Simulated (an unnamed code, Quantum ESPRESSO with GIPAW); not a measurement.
# Shieldings and field gradients in YSF, part 2 of 2

The task is to compute NMR shifts of YSF site by site and to simulate its spectra.

Quantum ESPRESSO with GIPAW; PBEsol.

So far. Step 3 (Magnetic response): An axis of order three or more runs through Y, S and F, so two principal values coincide and the skew is ±1. In this run the largest span is that of S (site symmetry 4mm), with principal values 99.4, 392.2 and 392.2 ppm.

### Step 4. Quadrupolar couplings

Level of this step: DFT, PBEsol, plane-wave PAW, default files, scalar-relativistic, field gradients (unnamed code).

33S has a quadrupole moment, which couples to the field gradient and broadens the lines. The gradient is a property of the ground-state density and needs no response; it is taken from a second code that counts the whole PAW charge. C_Q = eQV_zz/h, with Q = -0.0694 barn for 33S.

This step: DFT, PBEsol, plane-wave PAW, default files (PAW set soft_2), scalar-relativistic, field gradients (unnamed code), on the same atoms.

Input file input.yaml:

```yaml
crystal:
  lattice:
    - [3.77298504, 0.0, 0.0]
    - [0.0, 3.77298504, 0.0]
    - [0.0, 0.0, 6.82666712]
  atoms:
    - { symbol: "Y", position: [0.5, 0.0, 0.7727862652] }
    - { symbol: "Y", position: [0.0, 0.5, 0.2272137348] }
    - { symbol: S, position: [0.5, 0.0, 0.3564701772] }
    - { symbol: S, position: [0.0, 0.5, 0.6435298228] }
    - { symbol: F, position: [0.5, 0.5, 0.0] }
    - { symbol: F, position: [0.0, 0.0, 0.0] }
kpoints:
  mp_grid: { grid: [9, 9, 5] }
scf:
  occupations: { method: fixed }
hamiltonian:
  xc: pbesol
  pseudopotentials: { kind: paw, frozen_core: stored }
output:
  forces: false
  stress: false
  efg: { quadrupole_moments_barn: { S: -0.0694 } }
  write_density: true
  write_potential: true
  elf: true
  volumetric_format: npy
```

Run with:

```bash
$ dft run input.yaml --threads 4 --pin off --max-ram 8192MiB --backend cpu --events-out ev --progress --plain --runs-dir out
```

The program printed:

```text
[... set-up, SCF cycles and energies left out ...]
--- PAW observables at the nuclei: V_zz in 10²¹ V/m², potentials from the cell's mean, atoms counted from 1 ---
  atom   1  Y  V_zz =    +1.951342   η = 0.0000   by run symmetry: allowed
  atom   2  Y  V_zz =    +1.951342   η = 0.0000   by run symmetry: allowed
  atom   3  S  V_zz =    -2.726590   η = 0.0000   by run symmetry: allowed   C_q = +4.5754 MHz
  atom   4  S  V_zz =    -2.726590   η = 0.0000   by run symmetry: allowed   C_q = +4.5754 MHz
  atom   5  F  V_zz =    +1.895297   η = 0.0000   by run symmetry: allowed
  atom   6  F  V_zz =    +1.895297   η = 0.0000   by run symmetry: allowed
--- Band table (eV; the first three rows and the last of 45) ---
  k-point 0: bands = ["-32.3155", "-32.2980", "-14.9870", "-13.8870", "-12.2884", "-12.2725", "-12.2725", "-12.2228", "-12.2228", "-11.8118", "-2.5179", "-1.5675", "3.1938", "3.1938", "3.5932", "3.7466", "5.0096", "5.0096", "6.5285", "7.8272", "7.8272", "9.2632", "9.5530", "9.5530", "10.7413", "12.5115", "13.2139", "13.2227", "13.7155", "13.8539"]
  k-point 1: bands = ["-32.3148", "-32.2987", "-14.9857", "-13.8870", "-12.3133", "-12.2701", "-12.2701", "-12.2253", "-12.2253", "-11.7862", "-2.5607", "-1.5063", "3.1950", "3.1950", "3.5109", "3.7435", "5.0010", "5.0010", "6.6702", "7.8583", "7.8583", "9.0014", "9.5316", "9.5316", "10.8737", "12.3125", "13.2566", "13.3522", "13.6626", "14.2556"]
  k-point 2: bands = ["-32.3136", "-32.2999", "-14.9834", "-13.8870", "-12.3491", "-12.2655", "-12.2655", "-12.2299", "-12.2299", "-11.7491", "-2.6217", "-1.4144", "3.1972", "3.1972", "3.3825", "3.7387", "4.9872", "4.9872", "6.9519", "7.9106", "7.9106", "8.5533", "9.4946", "9.4946", "11.2150", "11.8697", "13.3711", "13.5319", "13.5644", "14.9608"]
  k-point 44: bands = ["-32.2787", "-32.2783", "-14.6591", "-14.6296", "-12.4333", "-12.4276", "-12.3298", "-12.3261", "-11.8804", "-11.8653", "-1.6074", "-1.5720", "2.7690", "2.8423", "3.9203", "3.9346", "5.1653", "5.2230", "5.9466", "5.9515", "7.9649", "7.9972", "8.1876", "8.2706", "14.0582", "14.2882", "14.6466", "14.7973", "15.3492", "15.5224"]

[the lines on potentials at the nuclei are left out]
```

Elapsed: 4.1 s, on 4 threads of Arm Neoverse V1, shared host; peak memory 0.44 GiB.

Among nuclei of half-integer spin the second-order effect is largest for 33S on S (spin 3/2, C_Q 4.58 MHz): at 9.4 T it moves the centre of gravity of the MAS line by -553 ppm from δ_iso, and by a quarter of that at twice the field, by δ_Q = −(3/40)(C_Q/ν0)²(1 + η²/3)[I(I+1) − 3/4]/[I²(2I−1)²] × 10⁶ ppm with ν0 = 30.8 MHz.

### Step 5. From shieldings to shifts

A shielding is counted from the bare nucleus and a shift from a reference compound, with the opposite sign. A fitted line does better than one reference, as its slope takes up part of the functional's error.

Reference lines, from the same functional and files: 19F: δ = (90.6 − σ) / 1.258, zero at CFCl3, fitted to 14 measured values, from BaF2, BaLiF3, CdF2, InF3, K3YF6, KF, LiF, MgF2 and NaF and others, with a scatter of 7.1 ppm r.m.s. (CaF2, LaF3 and ScF3 fall off this line, as semilocal functionals put their cations' empty d or f shells too low, and are left out), on σ without the shape term. Kinds of site that fitted badly were split off after the misses were seen, so the scatter is that of the points kept.

Covalently bonded atoms count as neighbours within 1.18 times the sum of their radii. Otherwise a cation's neighbours lie within 1.2 times its shortest bond (1.3 for large cations, each anion's radius taken off where they differ), and an anion's are the cations that count it.

| site | atom no. | atoms in cell | surroundings | bonds (Å) | δ_iso (ppm) | C_Q (MHz) | η_Q |
| --- | --- | --- | --- | --- | --- | --- | --- |
| Y | 1 | 2 | YF4S5 | 2.44 to 2.84 | - | - | - |
| S | 3 | 2 | bound to Y5 | 2.81 to 2.84 | - | 4.58 | 0.00 |
| F | 5 | 2 | bound to Y4 | 2.442 | -96.5 | - | - |

Simulated spectrum, 19F MAS at 30 kHz, 9.4 T (376.7 MHz), lines broadened by 2 ppm; rigid lattice, with dipolar and J couplings left out: a single narrow line at -96.5 ppm.

Simulated spectrum: 89Y MAS at 8 kHz, 23.5 T (49.2 MHz), lines broadened by 1.5 ppm; the axis counts ppm from the isotropic position of Y, as −Δσ; rigid lattice, with dipolar and J couplings left out. Its lines over 1.5 % of the strongest:

| offset (ppm) | area |
| --- | --- |
| 325.0 | 0.02 |
| 162.5 | 0.07 |
| 0.0 | 1.00 |
| -162.5 | 0.10 |

Spinning sidebands lie 162.5 ppm apart.

Simulated spectrum: 33S static powder, 7.05 T (23.1 MHz), central transition to second order, lines broadened by 99 ppm; the axis counts ppm from the isotropic position of S, as −Δσ; rigid lattice, with dipolar and J couplings and satellite transitions left out.

(offset (ppm), intensity): (2342, 0.00), (2151, 0.00), (1961, 0.01), (1770, 0.42), (1711, 0.71), (1593, 0.41), (1403, 0.27), (1212, 0.22), (1035, 0.19), (844, 0.17), (654, 0.16), (477, 0.15), (286, 0.15), (96, 0.18), (-95, 0.18), (-272, 0.18), (-463, 0.18), (-653, 0.18), (-830, 0.18), (-1021, 0.18), (-1211, 0.19), (-1388, 0.19), (-1579, 0.20), (-1770, 0.21), (-1960, 0.22), (-2137, 0.23), (-2328, 0.25), (-2518, 0.28), (-2695, 0.32), (-2886, 0.39), (-3077, 0.61), (-3179, 1.00), (-3253, 0.43), (-3444, 0.01), (-3635, 0.00), (-3811, 0.00)

Most prominent maxima (ppm: height): 1711: 0.71, -3179: 1.00.

### Step 6. Result

Each row names what was changed: the structure as given shows what the relaxation did; another mesh tests the sampling of the zone.

Changes of σ_iso (ppm) against the run above (PBEsol, cutoffs 55 and 330 Ry, mesh 9×9×5).

| run | f-sum miss | Y | S | F |
| --- | --- | --- | --- | --- |
| structure as given | 0.0081 | +1.9 | +1.7 | -0.9 |
| mesh 6×6×4 (coarse on purpose) | 0.029 | +0.6 | +12.0 | -0.4 |

The largest move is +12.0 ppm, on S, from mesh 6×6×4.

### Step 7. Summary of results

| Property | Result |
| --- | --- |
| 19F shift | -96.5 ppm |
| 89Y shielding without shape term | 2299.7 ppm |
| 33S shielding without shape term | 294.6 ppm |
| 33S size of C_Q | 4.58 MHz |

What this shows: 19F has one site (bound to Y4), with isotropic shift -96.5 ppm. A finer mesh and a higher cutoff were not carried through on these files. The run with mesh 6×6×4 is off by 0.41 ppm on F, and by 12.1 ppm at most. The scalar-relativistic files are used with non-relativistic response operators, which weighs most on the heavy atoms' own shieldings. This build of gipaw.x prints that it is not audited and that its numbers are no references by themselves. It also reports spline_ps as false although the input sets it; why was not traced. The field gradients use PAW files made for PBE. Without spin-orbit coupling, gradients at and beside the heavy atoms are unsure. 1 further run of this session failed or came with warnings and is not shown (1 cut off at the time limit).

[Banner, clock, file and message-heading lines were taken out of the pw.x and gipaw.x logs.]

[Logs are printed without paths, hosts, clocks, repeated set-up lines and the standing remarks that a program may print on its own settings, such as how far it seeks lower states.]

[Hosts, paths, dates, database ids (printed as entryN), source tags and the programs' standing remarks are cut or masked in the printed files.]

[Where no reference line passes its bar on scatter, no shift is given, so a measured shift of this compound may stand uncompared.]

[This study's Quantum ESPRESSO runs used a patched development version (8.0dev).]
